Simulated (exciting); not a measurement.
# Ca2NF: the N K edge from the Bethe–Salpeter equation, part 2 of 3

Aim: the N K absorption edge of Ca2NF with the electron–hole interaction treated explicitly, and what each term of the kernel does.

exciting sodium; X-ray absorption, core-level Bethe-Salpeter equation, exchange and statically screened direct term, Tamm-Dancoff, all-electron LAPW+lo LDA.

So far. Step 3 (A richer basis for the empty states): Against the first ground state the total energy moves by -10 meV an atom and the gap by 0.00 eV.

**4. Screening, kernels and BSE for N atom 4**

The absorber has 6 Ca at 2.40 Å (octahedral, site symmetry -3m).

File input.xml:

```
<input>
  <title>Ca2NF</title>
  <structure speciespath="." autormt="false" epslat="1.0e-5">
    <crystal>
      <basevect>3.3481064063 1.9330301350 11.0010794904</basevect>
      <basevect>-3.3481064063 1.9330301350 11.0010794904</basevect>
      <basevect>0.0000000000 -3.8660602699 11.0010794904</basevect>
    </crystal>
    <species speciesfile="Ca.xml" rmt="2.464">
      <atom coord="0.7385980000 0.7385980000 0.7385980000"/>
      <atom coord="0.2614020000 0.2614020000 0.2614020000"/>
    </species>
    <species speciesfile="F.xml" rmt="2.300">
      <atom coord="0.5000000000 0.5000000000 0.5000000000"/>
    </species>
    <species speciesfile="N.xml" rmt="1.937">
      <atom coord="0.0000000000 0.0000000000 0.0000000000"/>
    </species>
  </structure>
  <groundstate do="skip" xctype="LDA_PW" ngridk="4 4 4" rgkmax="7" gmaxvr="14" nempty="8" swidth="0.001" maxscl="100" epsengy="1e-5"/>
  <xs xstype="BSE" ngridk="3 3 3" ngridq="3 3 3" vkloff="0.097 0.273 0.493" rgkmax="7" nempty="37" gqmax="3" lmaxapwwf="5" lmaxemat="2" broad="0.01654" tevout="true">
    <energywindow intv="13.232 14.849" points="439"/>
    <screening screentype="full" nempty="58"/>
    <BSE xas="true" xasspecies="3" xasatom="1" xasedge="K" bsetype="singlet" nstlxas="1 33"/>
    <qpointset>
      <qpoint>0 0 0</qpoint>
    </qpointset>
    <plan>
      <doonly task="xsgeneigvec"/>
      <doonly task="writepmatxs"/>
      <doonly task="scrgeneigvec"/>
      <doonly task="scrwritepmat"/>
      <doonly task="screen"/>
      <doonly task="scrcoulint"/>
      <doonly task="exccoulint"/>
    </plan>
  </xs>
</input>
```

File input.xml for the last start (plan only):

```
  <plan>
    <doonly task="bse"/>
  </plan>
```

Command:

```sh
> OMP_NUM_THREADS=1 mpirun -n 2 exciting
> OMP_NUM_THREADS=2 exciting
```

Numbers of over 12 decimals in the logs are rounded to 6 here.

The log of the run:

```text
| EXCITING SODIUM started for task xsgeneigvec ( 301)                          =
One-shot GS runs for BSE calculations
One-shot GS runs for k+qmt/2 grids
Info(xsgeneigvec): Generating eigenvectors for Q-point      1
Info(xsgeneigvec): Generation of eigenvectors finished
| EXCITING SODIUM started for task writepmatxs ( 320)                          =
Info(writepmatxs): Momentum matrix elements finished
| EXCITING SODIUM started for task scrgeneigvec ( 401)                         =
One-shot GS runs for BSE calculations
One-shot GS runs for k+qmt/2 grids
Info(xsgeneigvec): Generating eigenvectors for Q-point      1
Using screening GS parameters.
Info(xsgeneigvec): Generation of eigenvectors finished
| EXCITING SODIUM started for task scrwritepmat ( 420)                         =
Info(writepmatxs): Momentum matrix elements finished
Info(scrwritepmat): Momentum matrix elements for screening finished
| EXCITING SODIUM started for task screen ( 430)                               =
Info(screenlauncher): Calculating screening for unshifted q-grid.
Info(screenlauncher): Number of q points:       6
Info(screenlauncher): lowest (partially)  unoccupied state:     17
Info(screenlauncher): highest (partially) occupied state  :     16
Info(screenlauncher): number of occupied states considered:   16
Info(screenlauncher): number of unoccupied states considered:   59
Info(screenlauncher): Starting loop over q-points
Info(screenlauncher): Screening for unshifted q-grid finished
Info(screenlauncher): Screening finished
| EXCITING SODIUM started for task scrcoulint ( 440)                           =
Info(scrcoulintlauncher): Setting up screened Coulomb interaction matrix W.
Info(scrcoulintlauncher): Using momentum transfer vectors from list :   1 to  1
Info(scrcoulintlauncher): Calculating screened Coulomb interaction matrix W
Info(scrcoulintlauncher): Momentum transfer list index: iqmt=  1
Info(scrcoulintlauncher): Momentum transfer: vqmtl=   0.000   0.000   0.000
Info(scrcoulintlauncher): Calculating RR block of W
Info(scrcoulint): Inspecting occupations...
Info(setranges_modxs): Number of non-reduced k-points:       27
Info(setranges_modxs): Number of states considered:       54
Info(setranges_modxs): Number of (partially) occupied states:        2
Info(setranges_modxs): Highest (partially) occupied states:       16
Info(setranges_modxs): Number of (partially) unoccupied states:       38
Info(setranges_modxs): Lowest (partially) unoccupied states:       17
Info(scrcoulint): Selecting transitions...
Info(select_transitions): Inspecting transitions in the  band interval:
  lowest occupied state:   1
  highest occupied state:   2
  lowest unoccupied state:  17
  highest unoccupied state:  49
  Opening gap with a scissor of:      0.000/H      0.000/eV
Info(select_transitions): Number of participating transitions:    1782
Info(scrcoulint): Size of file SCCLI will be about     0.024536 GB
Info(scrcoulint): Using q-grid
Info(scrcoulint): Number of reduced q-points:      6
Info(scrcoulint): Number of non-reduced q-points:     27
Info(scrcoulint): Calculating W(G1,G2,qr) fourier coefficients
Info(scrcoulint): Calculating W matrix elements
Info(scrcoulintlauncher): Screened coulomb interaction finished for iqmt=   1
| EXCITING SODIUM started for task exccoulint ( 441)                           =
Info(exccoulintlauncher): Setting up exchange interaction matrix V.
Info(exccoulintlauncher): Using momentum transfer vectors from list :   1 to  1
Info(exccoulintlauncher):Calculating exchange interaction matrix V
Info(exccoulintlauncher): Momentum transfer list index: iqmt=  1
Info(exccoulintlauncher): Momentum transfer: vqmtl=   0.000   0.000   0.000
Info(exccoulintlauncher): Calculating RR block of V
Info(exccoulint): Inspecting occupations...
Info(setranges_modxs): Number of non-reduced k-points:       27
Info(setranges_modxs): Number of states considered:       54
Info(setranges_modxs): Number of (partially) occupied states:        2
Info(setranges_modxs): Highest (partially) occupied states:       16
Info(setranges_modxs): Number of (partially) unoccupied states:       38
Info(setranges_modxs): Lowest (partially) unoccupied states:       17
Info(exccoulint): Selecting transitions...
Info(select_transitions): Inspecting transitions in the  band interval:
  lowest occupied state:   1
  highest occupied state:   2
  lowest unoccupied state:  17
  highest unoccupied state:  49
  Opening gap with a scissor of:      0.000/H      0.000/eV
Info(select_transitions): Number of participating transitions:    1782
Info(exccoulint): Size of file EXCLI will be about     0.024536 GB
Info(exccoulint): Generating plane wave matrix elements for momentum transfer iqmt=   1
  Timing (in seconds)	   :     338.235
Info(exccoulint): Generating V matrix elements
Info(exccoulint): Zeroing Coulomb potential at G+qmt index:  1
Info(exccoulintlauncher): Exchange interaction finished for iqmt=   1
| EXCITING SODIUM started for task bse ( 445)                                  =
Info(bselauncher): Init time:    0.688589
Info(bselauncher): Setting up and diagonalizing BSE Hamiltonian.
Info(bselauncher): Using momentum transfer vectors from list :   1 to  1
Info(bselauncher): Distributing qmt-points over   1 processes.
Info(bselauncher): BSE type: singlet
Info(bselauncher): Momentum transfer list index: iqmt=  1
Info(bselauncher): Momentum transfer: vqmtl=   0.000   0.000   0.000
Info(bse): Inspecting occupations...
Info(setranges_modxs): Number of non-reduced k-points:       27
Info(setranges_modxs): Number of states considered:       54
Info(setranges_modxs): Number of (partially) occupied states:        2
Info(setranges_modxs): Highest (partially) occupied states:       16
Info(setranges_modxs): Number of (partially) unoccupied states:       38
Info(setranges_modxs): Lowest (partially) unoccupied states:       17
Info(select_transitions): Inspecting transitions in the  band interval:
  lowest occupied state:   1
  highest occupied state:   2
  lowest unoccupied state:  17
  highest unoccupied state:  49
  Opening gap with a scissor of:      0.000/H      0.000/eV
Info(select_transitions): Number of participating transitions:    1782
Info(bse): Selecting transitions...
Info(bse):bsegap (eV):   372.549554
Info(bse): Assembling BSE matrix
  RR/RA blocks of global BSE-Hamiltonian:
  Size of the Hamiltonian:    1782
  Number of k-points:      27
  Distributing matrix to   1 processes
  Local matrix shape   1782 x  1782
Info(bse): max local RAM needed for BSE matrices ~     0.047319 GB
Info(setup_bse_block): Setting up RR part of hamiltonian
Info(setup_bse_block): Singlet spin state
Info(bse): Diagonalizing RR Hamiltonian (TDA)
Info(bse): Invoking Lapack routine ZHEEVR
      1782 eigen solutions found in the interval:
         i1=       1 i2=    1782
Info(bse): Writing excition energies and oscillator strengths to text file.
Info(makespectrum_dist): Making spectrum using formula for coupling with time reversed AR basis.
Info(makespectrum_dist): Using formalism for vanishing momentum transfer.
Info(writederived): Writing quantities derived from the macroscopic dielectric function.
Info(bselauncher): Spectrum finished for iqmt=  1
Info(bselauncher): All done for BSE type singlet
```

It took 15 min on 2 MPI ranks of Arm Neoverse V1, shared host.

Wall time by task: xsgeneigvec 7.8 s, writepmatxs 5.8 s, scrgeneigvec 5.1 s, scrwritepmat 3.3 s, screen 2.4 min, scrcoulint 6.1 min, exccoulint 5.7 min, bse 7.4 s.

The N K spectrum of N atom 4 (energy from the Kohn–Sham onset, core level to the lowest empty state found on the meshes used, 372.07 eV; the ground-state mesh sets it, and the shifted mesh has its lowest transition 0.48 eV above it; Im ε scaled to the maximum of the singlet run; cut below the end of the band set):

| E (eV) | isotropic | ε ⊥ c | ε ∥ c |
| --- | --- | --- | --- |
| -4.0 | 0.02 | 0.02 | 0.03 |
| -3.5 | 0.03 | 0.02 | 0.03 |
| -3.0 | 0.03 | 0.03 | 0.04 |
| -2.5 | 0.04 | 0.04 | 0.05 |
| -2.0 | 0.05 | 0.05 | 0.07 |
| -1.5 | 0.07 | 0.07 | 0.09 |
| -1.0 | 0.11 | 0.10 | 0.14 |
| -0.5 | 0.21 | 0.18 | 0.26 |
| 0.0 | 0.41 | 0.33 | 0.57 |
| 0.5 | 0.71 | 0.55 | 1.05 |
| 1.0 | 0.92 | 0.68 | 1.39 |
| 1.5 | 0.98 | 0.88 | 1.18 |
| 2.0 | 1.00 | 1.00 | 0.99 |
| 2.5 | 0.95 | 0.99 | 0.88 |
| 3.0 | 0.86 | 0.91 | 0.76 |
| 3.5 | 0.80 | 0.85 | 0.70 |
| 4.0 | 0.76 | 0.80 | 0.69 |
| 4.5 | 0.82 | 0.91 | 0.66 |
| 5.0 | 0.74 | 0.81 | 0.59 |
| 5.5 | 0.48 | 0.51 | 0.43 |
| 6.0 | 0.34 | 0.31 | 0.41 |
| 6.5 | 0.34 | 0.27 | 0.48 |
| 7.0 | 0.31 | 0.27 | 0.39 |
| 7.5 | 0.35 | 0.35 | 0.36 |
| 8.0 | 0.35 | 0.36 | 0.31 |
| 8.5 | 0.39 | 0.42 | 0.33 |
| 9.0 | 0.38 | 0.41 | 0.32 |
| 9.5 | 0.33 | 0.38 | 0.25 |
| 10.0 | 0.31 | 0.36 | 0.20 |
| 10.5 | 0.27 | 0.33 | 0.16 |
| 11.0 | 0.25 | 0.31 | 0.13 |
| 11.5 | 0.27 | 0.34 | 0.13 |
| 12.0 | 0.26 | 0.30 | 0.19 |
| 12.5 | 0.25 | 0.23 | 0.29 |
| 13.0 | 0.25 | 0.20 | 0.36 |
| 13.5 | 0.20 | 0.16 | 0.28 |
| 14.0 | 0.17 | 0.15 | 0.22 |
| 14.5 | 0.16 | 0.15 | 0.20 |
| 15.0 | 0.14 | 0.13 | 0.17 |
| 15.5 | 0.14 | 0.13 | 0.16 |
| 16.0 | 0.14 | 0.12 | 0.16 |
| 16.5 | 0.12 | 0.11 | 0.14 |
| 17.0 | 0.15 | 0.14 | 0.15 |
| 17.5 | 0.18 | 0.17 | 0.19 |
| 18.0 | 0.19 | 0.18 | 0.20 |
| 18.5 | 0.19 | 0.19 | 0.20 |
| 19.0 | 0.23 | 0.24 | 0.21 |
| 19.5 | 0.25 | 0.24 | 0.25 |
| 20.0 | 0.31 | 0.27 | 0.41 |
| 20.5 | 0.38 | 0.28 | 0.59 |
| 21.0 | 0.36 | 0.28 | 0.51 |

Maxima (height): 1.9 eV (1.00), 4.5 eV (0.83), 8.7 eV (0.40), 11.6 eV (0.27) and 20.6 eV (0.38).

The Hamiltonian has 1782 rows. The lowest groups of eigenvalues and the brightest ones, on the scale above (the program counts from the shifted mesh's onset, 0.48 eV higher). Core spinors bring spin-forbidden partners, so dark means forbidden by spin or by symmetry, and the shifted mesh splits states that symmetry would keep together:

```csv
energy (eV),states within 10 meV,relative strength
-0.305,2,0.066
-0.215,2,0.050
-0.169,2,0.070
0.063,2,0.28
0.115,2,0.097
0.353,2,0.16
0.809,1,1.00
0.927,2,0.36
1.251,1,0.47
1.979,1,0.37
2.036,2,0.32
8.646,2,0.34
8.861,2,0.36
```

**5. Independent particles**

input.xml: that of step 4 with these lines changed.

```diff
@@ -23,3 +23,3 @@
     <screening screentype="full" nempty="58"/>
-    <BSE xas="true" xasspecies="3" xasatom="1" xasedge="K" bsetype="singlet" nstlxas="1 33"/>
+    <BSE xas="true" xasspecies="3" xasatom="1" xasedge="K" bsetype="IP" nstlxas="1 33"/>
     <qpointset>
@@ -28,9 +28,3 @@
     <plan>
-      <doonly task="xsgeneigvec"/>
-      <doonly task="writepmatxs"/>
-      <doonly task="scrgeneigvec"/>
-      <doonly task="scrwritepmat"/>
-      <doonly task="screen"/>
-      <doonly task="scrcoulint"/>
-      <doonly task="exccoulint"/>
+      <doonly task="bse"/>
     </plan>
```

Command:

```sh
> OMP_NUM_THREADS=2 exciting
```

The log of the run:

```text
| EXCITING SODIUM started for task bse ( 445)                                  =
Info(bselauncher): Init time:    0.688991
Info(bselauncher): Setting up and diagonalizing BSE Hamiltonian.
Info(bselauncher): Using momentum transfer vectors from list :   1 to  1
Info(bselauncher): Distributing qmt-points over   1 processes.
Info(bselauncher): BSE type: IP
Info(bselauncher): Momentum transfer list index: iqmt=  1
Info(bselauncher): Momentum transfer: vqmtl=   0.000   0.000   0.000
Info(bse): Inspecting occupations...
Info(setranges_modxs): Number of non-reduced k-points:       27
[...]
highest unoccupied state:  49
  Opening gap with a scissor of:      0.000/H      0.000/eV
Info(select_transitions): Number of participating transitions:    1782
Info(bse): Selecting transitions...
Info(bse):bsegap (eV):   372.549554
Info(bse): IP requested, nothing much to do
Info(bse): Writing excition energies and oscillator strengths to text file.
Info(makespectrum_dist): Making spectrum using formula for coupling with time reversed AR basis.
Info(makespectrum_dist): Using formalism for vanishing momentum transfer.
Info(writederived): Writing quantities derived from the macroscopic dielectric function.
Info(bselauncher): Spectrum finished for iqmt=  1
Info(bselauncher): All done for BSE type IP
```

Wall time 1.5 s (2 threads).

Maxima (height): 4.6 eV (0.67), 6.5 eV (0.97), 9.9 eV (0.51) and 13.1 eV (0.42). Against the singlet run the r.m.s. difference is 66 %. Moving the earlier curve by +2.9 eV leaves 31 %. The highest maximum lies at 6.5 eV (0.97), against 1.9 eV (1.00).

**6. Exchange alone**

input.xml: that of step 5 with these lines changed.

```diff
@@ -23,3 +23,3 @@
     <screening screentype="full" nempty="58"/>
-    <BSE xas="true" xasspecies="3" xasatom="1" xasedge="K" bsetype="IP" nstlxas="1 33"/>
+    <BSE xas="true" xasspecies="3" xasatom="1" xasedge="K" bsetype="RPA" nstlxas="1 33"/>
     <qpointset>
```

Command:

```sh
> OMP_NUM_THREADS=2 exciting
```

The log of the run:

```text
| EXCITING SODIUM started for task bse ( 445)                                  =
Info(bselauncher): Init time:    0.692456
Info(bselauncher): Setting up and diagonalizing BSE Hamiltonian.
Info(bselauncher): Using momentum transfer vectors from list :   1 to  1
Info(bselauncher): Distributing qmt-points over   1 processes.
Info(bselauncher): BSE type: RPA
Info(bselauncher): Momentum transfer list index: iqmt=  1
Info(bselauncher): Momentum transfer: vqmtl=   0.000   0.000   0.000
Info(bse): Inspecting occupations...
Info(setranges_modxs): Number of non-reduced k-points:       27
[...]
Info(setup_bse_block): Setting up RR part of hamiltonian
Info(setup_bse_block): Using RPA approximation
Info(bse): Diagonalizing RR Hamiltonian (TDA)
Info(bse): Invoking Lapack routine ZHEEVR
      1782 eigen solutions found in the interval:
         i1=       1 i2=    1782
Info(bse): Writing excition energies and oscillator strengths to text file.
Info(makespectrum_dist): Making spectrum using formula for coupling with time reversed AR basis.
Info(makespectrum_dist): Using formalism for vanishing momentum transfer.
Info(writederived): Writing quantities derived from the macroscopic dielectric function.
Info(bselauncher): Spectrum finished for iqmt=  1
Info(bselauncher): All done for BSE type RPA
```

It took 9 s on 2 threads.

Maxima (height): 4.7 eV (0.63), 6.6 eV (0.95), 9.9 eV (0.51) and 13.2 eV (0.43). Against the independent-particle run the r.m.s. difference is 5 %.

**7. Direct term alone**

input.xml: that of step 6 with these lines changed.

```diff
@@ -23,3 +23,3 @@
     <screening screentype="full" nempty="58"/>
-    <BSE xas="true" xasspecies="3" xasatom="1" xasedge="K" bsetype="RPA" nstlxas="1 33"/>
+    <BSE xas="true" xasspecies="3" xasatom="1" xasedge="K" bsetype="triplet" nstlxas="1 33"/>
     <qpointset>
```

Command:

```sh
> OMP_NUM_THREADS=2 exciting
```

The log of the run:

```text
| EXCITING SODIUM started for task bse ( 445)                                  =
Info(bselauncher): Init time:    0.691108
Info(bselauncher): Setting up and diagonalizing BSE Hamiltonian.
Info(bselauncher): Using momentum transfer vectors from list :   1 to  1
Info(bselauncher): Distributing qmt-points over   1 processes.
Info(bselauncher): BSE type: triplet
Info(bselauncher): Momentum transfer list index: iqmt=  1
Info(bselauncher): Momentum transfer: vqmtl=   0.000   0.000   0.000
Info(bse): Inspecting occupations...
[...]
Info(setup_bse_block): Setting up RR part of hamiltonian
Info(setup_bse_block): Triplet spin state
Info(bse): Diagonalizing RR Hamiltonian (TDA)
Info(bse): Invoking Lapack routine ZHEEVR
      1782 eigen solutions found in the interval:
         i1=       1 i2=    1782
Info(bse): Writing excition energies and oscillator strengths to text file.
Info(makespectrum_dist): Making spectrum using formula for coupling with time reversed AR basis.
Info(makespectrum_dist): Using formalism for vanishing momentum transfer.
Info(writederived): Writing quantities derived from the macroscopic dielectric function.
Info(bselauncher): Spectrum finished for iqmt=  1
Info(bselauncher): All done for BSE type triplet
```

It took 9 s on 2 threads.

Maxima (height): 1.6 eV (1.06), 4.5 eV (0.80), 8.7 eV (0.39), 11.6 eV (0.26) and 20.6 eV (0.37). The spectrum differs from the singlet run by 7 % r.m.s. The highest maximum lies at 1.6 eV (1.06), against 1.9 eV (1.00).

**8. Broadening**

Changed against the first singlet run: half width (eV) from 0.45 to 1.35.

input.xml: that of step 7 with these lines changed.

```diff
@@ -20,6 +20,6 @@
   <groundstate do="skip" xctype="LDA_PW" ngridk="4 4 4" rgkmax="7" gmaxvr="14" nempty="8" swidth="0.001" maxscl="100" epsengy="1e-5"/>
-  <xs xstype="BSE" ngridk="3 3 3" ngridq="3 3 3" vkloff="0.097 0.273 0.493" rgkmax="7" nempty="37" gqmax="3" lmaxapwwf="5" lmaxemat="2" broad="0.01654" tevout="true">
+  <xs xstype="BSE" ngridk="3 3 3" ngridq="3 3 3" vkloff="0.097 0.273 0.493" rgkmax="7" nempty="37" gqmax="3" lmaxapwwf="5" lmaxemat="2" broad="0.04961" tevout="true">
     <energywindow intv="13.232 14.849" points="439"/>
     <screening screentype="full" nempty="58"/>
-    <BSE xas="true" xasspecies="3" xasatom="1" xasedge="K" bsetype="triplet" nstlxas="1 33"/>
+    <BSE xas="true" xasspecies="3" xasatom="1" xasedge="K" bsetype="singlet" nstlxas="1 33"/>
     <qpointset>
```

Command:

```sh
> OMP_NUM_THREADS=2 exciting
```

The log of the run:

```text
| EXCITING SODIUM started for task bse ( 445)                                  =
Info(bselauncher): Init time:    0.688704
Info(bselauncher): Setting up and diagonalizing BSE Hamiltonian.
Info(bselauncher): Using momentum transfer vectors from list :   1 to  1
Info(bselauncher): Distributing qmt-points over   1 processes.
Info(bselauncher): BSE type: singlet
Info(bselauncher): Momentum transfer list index: iqmt=  1
Info(bselauncher): Momentum transfer: vqmtl=   0.000   0.000   0.000
Info(bse): Inspecting occupations...
[...]
Info(setup_bse_block): Setting up RR part of hamiltonian
Info(setup_bse_block): Singlet spin state
Info(bse): Diagonalizing RR Hamiltonian (TDA)
Info(bse): Invoking Lapack routine ZHEEVR
      1782 eigen solutions found in the interval:
         i1=       1 i2=    1782
Info(bse): Writing excition energies and oscillator strengths to text file.
Info(makespectrum_dist): Making spectrum using formula for coupling with time reversed AR basis.
Info(makespectrum_dist): Using formalism for vanishing momentum transfer.
Info(writederived): Writing quantities derived from the macroscopic dielectric function.
Info(bselauncher): Spectrum finished for iqmt=  1
Info(bselauncher): All done for BSE type singlet
```

The job ended after 9 s (2 threads).

The spectrum differs from the singlet run by 22 % r.m.s. The highest maximum lies at 2.2 eV (0.75), against 1.9 eV (1.00). Only the width of each line changes; the area stays. A table step wider than the lines misses their tops.

```
E (eV)  first run  this run
  -9.0       0.01      0.02
  -8.0       0.01      0.03
  -7.0       0.01      0.03
  -6.0       0.01      0.04
  -5.0       0.02      0.05
  -4.0       0.02      0.07
  -3.0       0.03      0.09
  -2.0       0.05      0.14
  -1.0       0.11      0.24
   0.0       0.41      0.43
   1.0       0.92      0.65
   2.0       1.00      0.74
   3.0       0.86      0.72
   4.0       0.76      0.67
   5.0       0.74      0.58
   6.0       0.34      0.44
   7.0       0.31      0.37
   8.0       0.35      0.36
   9.0       0.38      0.34
  10.0       0.31      0.30
  11.0       0.25      0.27
  12.0       0.26      0.25
  13.0       0.25      0.23
  14.0       0.17      0.20
  15.0       0.14      0.17
  16.0       0.14      0.17
  17.0       0.15      0.17
  18.0       0.19      0.20
  19.0       0.23      0.23
  20.0       0.31      0.27
  21.0       0.36      0.29
```

(Part 2 of 3 ends here.)

[Banner, clock and machine lines of the logs are left out without a mark of their own.]

[Logs are printed without paths, hosts, clocks, repeated set-up lines and the standing remarks that a program may print on its own settings, such as how far it seeks lower states.]

[Hosts, paths, dates, database ids (printed as entryN), source tags and the programs' standing remarks are cut or masked in the printed files.]
